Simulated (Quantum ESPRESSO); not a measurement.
# AlN (P6_3mc): zone-centre phonons

Which modes does AlN (P6_3mc) have at the zone centre?

Calculated with Quantum ESPRESSO 7.5; DFT LDA, scalar-relativistic, plane waves, PseudoDojo norm-conserving pseudopotentials.

**Measured values to reproduce.**

“Electronic structure and chemical bonding anisotropy investigation of wurtzite AlN” (2011, arxiv:1112.6088) quotes from earlier work for AlN, wurtzite (literature value): lattice constant a (a lattice parameter, reported experimental value) 3.111 Å [Literature experimental value cited in the paper's theory part].

“Bond-bending modes and stability of tetrahedral semiconductors under high pressure: a puzzle of AlN” (2003, arxiv:cond-mat/0301045) reports for AlN, wurtzite, by Raman, backscattering, 514.5 nm (20 um thick crystal grown on sapphire by vapor phase epitaxy, 300 K): Raman mode (E2(low), bond-bending E2^1) 249 cm⁻¹; Raman mode (A1(TO)) 610 cm⁻¹; Raman mode (E2(high), E2^2) 657 cm⁻¹; Raman mode (E1(TO)) 669 cm⁻¹.

The database entry behind the starting cell differs from later determinations by our own check (inner coordinate u about 0.002 short), so it need not match the best structure at ambient conditions.

### Step 1. The structure

It takes space group P6_3mc (No. 186, hexagonal). Conventional cell: a = 3.113 Å, b = 3.113 Å, c = 4.981 Å, α = 90.00°, β = 90.00°, γ = 120.00°. Nearest to Al lie 4 N at 1.89 Å. Nearest to N lie 4 Al at 1.89 Å. Farther neighbours and most contacts between anions are not listed.

Structure file:

```
Al N
1.0
     3.11300    0.00000    0.00000
    -1.55650    2.69594    0.00000
     0.00000    0.00000    4.98100
Al N
2 2
Direct
  0.33333 0.66667 0.00000
  0.66667 0.33333 0.50000
  0.33333 0.66667 0.38000
  0.66667 0.33333 0.88000
```

### Step 2. A first look

Before anything dear is run, a loose run with smearing shows whether this is a metal and how far the cell is from rest.

The input, probe.in:

```
 &control
    calculation='scf',
    prefix='x',
    outdir='./tmp',
    pseudo_dir='./pseudo',
    tprnfor=.true.,
    tstress=.true.,
    verbosity='high',
 /
 &system
    ibrav=4,
    celldm(1)=5.88271743,
    celldm(3)=1.60006425,
    nat=4,
    ntyp=2,
    ecutwfc=92.0,
    occupations='smearing',
    smearing='gaussian',
    degauss=0.01,
 /
 &electrons
    conv_thr=1.0d-07,
    mixing_beta=0.7,
    electron_maxstep=100,
 /
ATOMIC_SPECIES
 Al     26.9815  Al.upf
 N      14.0070  N.upf
ATOMIC_POSITIONS crystal
 Al     0.333333330   0.666666670   0.000000000
 Al     0.666666670   0.333333330   0.500000000
 N      0.333333330   0.666666670   0.380000000
 N      0.666666670   0.333333330   0.880000000
K_POINTS automatic
 6 6 4 0 0 0
```

The run is started by

```console
OMP_NUM_THREADS=1 mpirun -n 8 pw.x -nk 8 -in probe.in > probe.out
```

The program printed:

```text
[banners, grids, parts of the stress and lines that vanish by symmetry left out]
Program PWSCF v.7.5
     bravais-lattice index     =            4
     lattice parameter (alat)  =       5.8827  a.u.
[...]
kinetic-energy cutoff     =      92.0000  Ry
     charge density cutoff     =     368.0000  Ry
     scf convergence threshold =      1.0E-07
[...]
Exchange-correlation= SLA  PW   NOGX NOGC
                           (   1   4   0   0   0   0   0)
[...]
12 Sym. Ops. (no inversion) found ( 6 have fractional translation)
[...]
(     0          1          0      )
                  (     0          0          1      )
[...]
(  0.0000000  1.0000000  0.0000000 )
                  (  0.0000000  0.0000000  1.0000000 )
[...]
(     0         -1          0      )       (  0.0000000 )
[...]
(     0          0          1      )
[...]
( -0.8660254 -0.5000000  0.0000000 )
                  (  0.0000000  0.0000000  1.0000000 )
[...]
number of k points=    21  Gaussian smearing, width (Ry)=  0.0100
[...]
End of self-consistent calculation
[...]
the Fermi energy is     8.3860 ev
!    total energy              =     -51.37326844 Ry
[...]
convergence has been achieved in   9 iterations
[...]
atom    1 type  1   force =     0.00000000    0.00000000   -0.00449318
     atom    2 type  1   force =    -0.00000000   -0.00000000   -0.00449318
     atom    3 type  2   force =     0.00000000    0.00000000    0.00449318
     atom    4 type  2   force =    -0.00000000    0.00000000    0.00449318
[...]
Total force =     0.008986     Total SCF correction =     0.000018
[...]
total   stress  (Ry/bohr**3)                   (kbar)     P=      -58.85
[...]
XML data file, charge density, pseudopotentials, collected wavefunctions

   JOB DONE.
```

Wall time 3.7 s (8 MPI ranks of Arm Neoverse V1, shared host); 29 s of CPU time.

Read from the output:

```yaml
volume_per_atom: 10.45 Å³
pressure: -5.885 GPa
gap_on_the_k_mesh: 4.256 eV
```

A gap of 4.3 eV opens on this mesh, so the crystal is taken as an insulator; the start stands at -5.9 GPa.

### Step 3. Relaxation

The relaxation runs at a cutoff a fifth above that of the response, since stress converges more slowly with the basis than frequencies do. Forces and stress are brought to rest with tight thresholds.

The input, relax.in:

```
 &control
    calculation='vc-relax',
    prefix='x',
    outdir='./tmp',
    pseudo_dir='./pseudo',
    tprnfor=.true.,
    tstress=.true.,
    forc_conv_thr=2.0d-05,
    etot_conv_thr=1.0d-07,
    nstep=40,
 /
 &system
    ibrav=4,
    celldm(1)=5.88271743,
    celldm(3)=1.60006425,
    nat=4,
    ntyp=2,
    ecutwfc=110,
    occupations='fixed',
    nbnd=10,
 /
 &electrons
    conv_thr=1.0d-11,
    mixing_beta=0.7,
    electron_maxstep=100,
 /
 &ions
 /
 &cell
    press_conv_thr=0.2,
 /
ATOMIC_SPECIES
 Al     26.9815  Al.upf
 N      14.0070  N.upf
ATOMIC_POSITIONS crystal
 Al     0.333333330   0.666666670   0.000000000
 Al     0.666666670   0.333333330   0.500000000
 N      0.333333330   0.666666670   0.380000000
 N      0.666666670   0.333333330   0.880000000
K_POINTS automatic
 9 9 4 0 0 0
```

The run is started by

```console
OMP_NUM_THREADS=1 mpirun -n 8 pw.x -nk 8 -in relax.in > relax.out
```

The program printed:

```text
[banners, grids, parts of the stress and lines that vanish by symmetry left out]
[banner, memory and clock lines left out]
Program PWSCF v.7.5

[...]
kinetic-energy cutoff     =     110.0000  Ry
     charge density cutoff     =     440.0000  Ry
     scf convergence threshold =      1.0E-11
[...]
energy convergence thresh.=      1.0E-07
     force convergence thresh. =      2.0E-05
     press convergence thresh. =      2.0E-01
     Exchange-correlation= SLA  PW   NOGX NOGC
                           (   1   4   0   0   0   0   0)
[...]
12 Sym. Ops. (no inversion) found ( 6 have fractional translation)
[...]
number of k points=    36
[...]
End of self-consistent calculation
[...]
highest occupied, lowest unoccupied level (ev):     6.7929   11.0487
!    total energy              =     -51.37347749 Ry
[...]
convergence has been achieved in  18 iterations
[...]
atom    1 type  1   force =     0.00000000    0.00000000   -0.00443929
     atom    2 type  1   force =     0.00000000    0.00000000   -0.00443929
     atom    3 type  2   force =     0.00000000    0.00000000    0.00443929
     atom    4 type  2   force =     0.00000000    0.00000000    0.00443929
     Total force =     0.008879     Total SCF correction =     0.000000
[...]
total   stress  (Ry/bohr**3)                   (kbar)     P=      -58.61
[...]
number of bfgs steps    =   0
[...]
CELL_PARAMETERS (alat=  5.88271743)
[...]
ATOMIC_POSITIONS (crystal)
Al               0.3333333300        0.6666666700       -0.0004716260
Al               0.6666666700        0.3333333300        0.4995283740
N                0.3333333300        0.6666666700        0.3804716260
N                0.6666666700        0.3333333300        0.8804716260
[...]
New effective cutoffs (rho, wfc):  449.39  112.44
[...]
End of self-consistent calculation
[...]
highest occupied, lowest unoccupied level (ev):     7.1164   11.6350
!    total energy              =     -51.37522660 Ry
[...]
convergence has been achieved in  10 iterations
[...]
atom    1 type  1   force =     0.00000000    0.00000000   -0.00129049
     atom    2 type  1   force =     0.00000000    0.00000000   -0.00129049
     atom    3 type  2   force =    -0.00000000    0.00000000    0.00129049
     atom    4 type  2   force =     0.00000000    0.00000000    0.00129049
     Total force =     0.002581     Total SCF correction =     0.000000
[...]
total   stress  (Ry/bohr**3)                   (kbar)     P=        1.29
[...]
number of bfgs steps    =   1
[...]
CELL_PARAMETERS (alat=  5.88271743)
[...]
ATOMIC_POSITIONS (crystal)
[...]
New effective cutoffs (rho, wfc):  449.02  112.35
[...]
End of self-consistent calculation
[...]
highest occupied, lowest unoccupied level (ev):     7.1172   11.6250
!    total energy              =     -51.37523579 Ry
[...]
convergence has been achieved in   6 iterations
[...]
atom    1 type  1   force =     0.00000000    0.00000000   -0.00091109
     atom    2 type  1   force =    -0.00000000    0.00000000   -0.00091109
     atom    3 type  2   force =    -0.00000000   -0.00000000    0.00091109
     atom    4 type  2   force =     0.00000000    0.00000000    0.00091109
     Total force =     0.001822     Total SCF correction =     0.000000
[...]
total   stress  (Ry/bohr**3)                   (kbar)     P=        0.01
[...]
number of bfgs steps    =   2
[...]
CELL_PARAMETERS (alat=  5.88271743)
[...]
ATOMIC_POSITIONS (crystal)
[...]
New effective cutoffs (rho, wfc):  448.82  112.28
[...]
End of self-consistent calculation
[...]
highest occupied, lowest unoccupied level (ev):     7.1255   11.6249
!    total energy              =     -51.37524319 Ry
[...]
convergence has been achieved in   6 iterations
[...]
atom    1 type  1   force =     0.00000000    0.00000000   -0.00045343
     atom    2 type  1   force =    -0.00000000   -0.00000000   -0.00045343
[...]
Total force =     0.000907     Total SCF correction =     0.000001
[...]
total   stress  (Ry/bohr**3)                   (kbar)     P=       -0.27
[...]
number of bfgs steps    =   3
[...]
CELL_PARAMETERS (alat=  5.88271743)
[...]
ATOMIC_POSITIONS (crystal)
[...]
New effective cutoffs (rho, wfc):  448.68  112.21
[...]
End of self-consistent calculation
[...]
highest occupied, lowest unoccupied level (ev):     7.1370   11.6293
!    total energy              =     -51.37524600 Ry
[...]
convergence has been achieved in   6 iterations
[...]
Total force =     0.000003     Total SCF correction =     0.000001
[...]
total   stress  (Ry/bohr**3)                   (kbar)     P=       -0.11
[...]
number of bfgs steps    =   4
[...]
small trust_radius: resetting bfgs history
[...]
CELL_PARAMETERS (alat=  5.88271743)
[...]
ATOMIC_POSITIONS (crystal)
[...]
New effective cutoffs (rho, wfc):  448.70  112.21
[...]
End of self-consistent calculation
[...]
highest occupied, lowest unoccupied level (ev):     7.1376   11.6304
!    total energy              =     -51.37524601 Ry
[...]
convergence has been achieved in   6 iterations
[...]
atom    1 type  1   force =    -0.00000000    0.00000000   -0.00000588
     atom    2 type  1   force =    -0.00000000   -0.00000000   -0.00000588
     atom    3 type  2   force =    -0.00000000    0.00000000    0.00000588
     atom    4 type  2   force =     0.00000000    0.00000000    0.00000588
     Total force =     0.000012     Total SCF correction =     0.000000
[...]
total   stress  (Ry/bohr**3)                   (kbar)     P=        0.01
[...]
bfgs converged in   6 scf cycles and   5 bfgs steps
[...]
End of BFGS Geometry Optimization
     Final enthalpy           =     -51.3752460099 Ry
     File ./tmp/x.bfgs deleted, as requested
[...]
CELL_PARAMETERS (alat=  5.88271743)
[...]
ATOMIC_POSITIONS (crystal)
[...]
N                0.3333333300        0.6666666700        0.3809756936
N                0.6666666700        0.3333333300        0.8809756936
[...]
Final scf calculation at the relaxed structure.
[...]
kinetic-energy cutoff     =     110.0000  Ry
     charge density cutoff     =     440.0000  Ry
     scf convergence threshold =      1.0E-13
[...]
press convergence thresh. =      2.0E-01
     Exchange-correlation= SLA  PW   NOGX NOGC
                           (   1   4   0   0   0   0   0)
[...]
12 Sym. Ops. (no inversion) found ( 6 have fractional translation)
[...]
number of k points=    36
[...]
End of self-consistent calculation
[...]
highest occupied, lowest unoccupied level (ev):     7.1376   11.6304
!    total energy              =     -51.37523298 Ry
[...]
convergence has been achieved in  19 iterations
[...]
atom    1 type  1   force =    -0.00000000    0.00000000   -0.00000589
     atom    2 type  1   force =     0.00000000   -0.00000000   -0.00000589
     atom    3 type  2   force =     0.00000000    0.00000000    0.00000589
     atom    4 type  2   force =    -0.00000000    0.00000000    0.00000589
     Total force =     0.000012     Total SCF correction =     0.000000
[...]
total   stress  (Ry/bohr**3)                   (kbar)     P=        0.00
[...]
XML data file, charge density, pseudopotentials, collected wavefunctions
```

It took 38 s on 8 MPI ranks.

Step by step:

| step | energy less that of the first step (eV) | largest force (eV/Å) | pressure (GPa) | volume (Å³) |
| --- | --- | --- | --- | --- |
| 1 | 0.0000 | 0.1141 | -5.86 | 41.80 |
| 2 | -0.0238 | 0.0332 | 0.13 | 40.57 |
| 3 | -0.0239 | 0.0234 | 0.00 | 40.59 |
| 4 | -0.0240 | 0.0117 | -0.03 | 40.59 |
| 5 | -0.0241 | 0.0000 | -0.01 | 40.58 |
| 6 | -0.0241 | 0.0002 | 0.00 | 40.58 |
| 7 | -0.0239 | 0.0002 | 0.00 | 40.58 |

| conventional cell, symmetrised | before | after | change |
| --- | --- | --- | --- |
| a (Å) | 3.113 | 3.082 | -1.0 % |
| b (Å) | 3.113 | 3.082 | -1.0 % |
| c (Å) | 4.981 | 4.933 | -1.0 % |
| volume (Å³/atom) | 10.45 | 10.15 | -2.9 % |

The relaxed structure:

```
CELL_PARAMETERS angstrom
3.08203 0.00000 0.00000
-1.54101 2.66912 0.00000
0.00000 0.00000 4.93328
ATOMIC_POSITIONS crystal
Al 0.33333 0.66667 0.99902
Al 0.66667 0.33333 0.49902
N 0.33333 0.66667 0.38098
N 0.66667 0.33333 0.88098
```

The last row of the table of steps is pw.x's closing run on a basis chosen anew for the final cell, so its energy can jump.

Read from the output:

```
volume per atom   : 10.15 Å³
pressure          : 0 GPa
gap on the k-mesh : 4.493 eV
```

The volume changes by -2.9 % from the cell with which this run began.

### Step 4. Self-consistent run for the response

The response is built on this ground state, so it is converged far tighter than an energy would need. With a gap, occupations are fixed, which also allows the response to an electric field.

The input, scf.in:

```
 &control
    calculation='scf',
    prefix='x',
    outdir='./tmp',
    pseudo_dir='./pseudo',
    tprnfor=.true.,
    tstress=.true.,
 /
 &system
    ibrav=4,
    celldm(1)=5.8241909,
    celldm(3)=1.6006608,
    nat=4,
    ntyp=2,
    ecutwfc=92.0,
    occupations='fixed',
    nbnd=10,
 /
 &electrons
    conv_thr=1.0d-12,
    mixing_beta=0.7,
    electron_maxstep=100,
 /
ATOMIC_SPECIES
 Al     26.9815  Al.upf
 N      14.0070  N.upf
ATOMIC_POSITIONS crystal
 Al     0.333333333   0.666666667  -0.000975694
 Al     0.666666667   0.333333333   0.499024306
 N      0.333333333   0.666666667   0.380975694
 N      0.666666667   0.333333333   0.880975694
K_POINTS automatic
 9 9 4 0 0 0
```

The run is started by

```console
OMP_NUM_THREADS=1 mpirun -n 8 pw.x -nk 8 -in scf.in > scf.out
```

The program printed:

```text
[banners, grids, parts of the stress and lines that vanish by symmetry left out]
[banner, memory and clock lines left out]
Program PWSCF v.7.5

[...]
kinetic-energy cutoff     =      92.0000  Ry
     charge density cutoff     =     368.0000  Ry
     scf convergence threshold =      1.0E-12
[...]
Exchange-correlation= SLA  PW   NOGX NOGC
                           (   1   4   0   0   0   0   0)
[...]
12 Sym. Ops. (no inversion) found ( 6 have fractional translation)
[...]
number of k points=    36
[...]
End of self-consistent calculation
[...]
highest occupied, lowest unoccupied level (ev):     7.1376   11.6304
!    total energy              =     -51.37512515 Ry
[...]
convergence has been achieved in  14 iterations
[...]
atom    1 type  1   force =     0.00000000    0.00000000   -0.00000747
     atom    2 type  1   force =     0.00000000   -0.00000000   -0.00000747
     atom    3 type  2   force =     0.00000000    0.00000000    0.00000747
     atom    4 type  2   force =    -0.00000000   -0.00000000    0.00000747
     Total force =     0.000015     Total SCF correction =     0.000000
[...]
total   stress  (Ry/bohr**3)                   (kbar)     P=        0.17
[...]
XML data file, charge density, pseudopotentials, collected wavefunctions
```

Wall time 7.1 s (8 MPI ranks).

Read from the output:

```yaml
pressure: 0.01700 GPa
```

The cell stands at 0.017 GPa, close enough for phonons.

(Part 1 of 3 ends here.)

[Host names and launcher messages were left out of these logs when they were recorded.]

[Logs are printed without paths, hosts, clocks, repeated set-up lines and the standing remarks that a program may print on its own settings, such as how far it seeks lower states.]

[Hosts, paths, dates, database ids (printed as entryN), source tags and the programs' standing remarks are cut or masked in the printed files.]
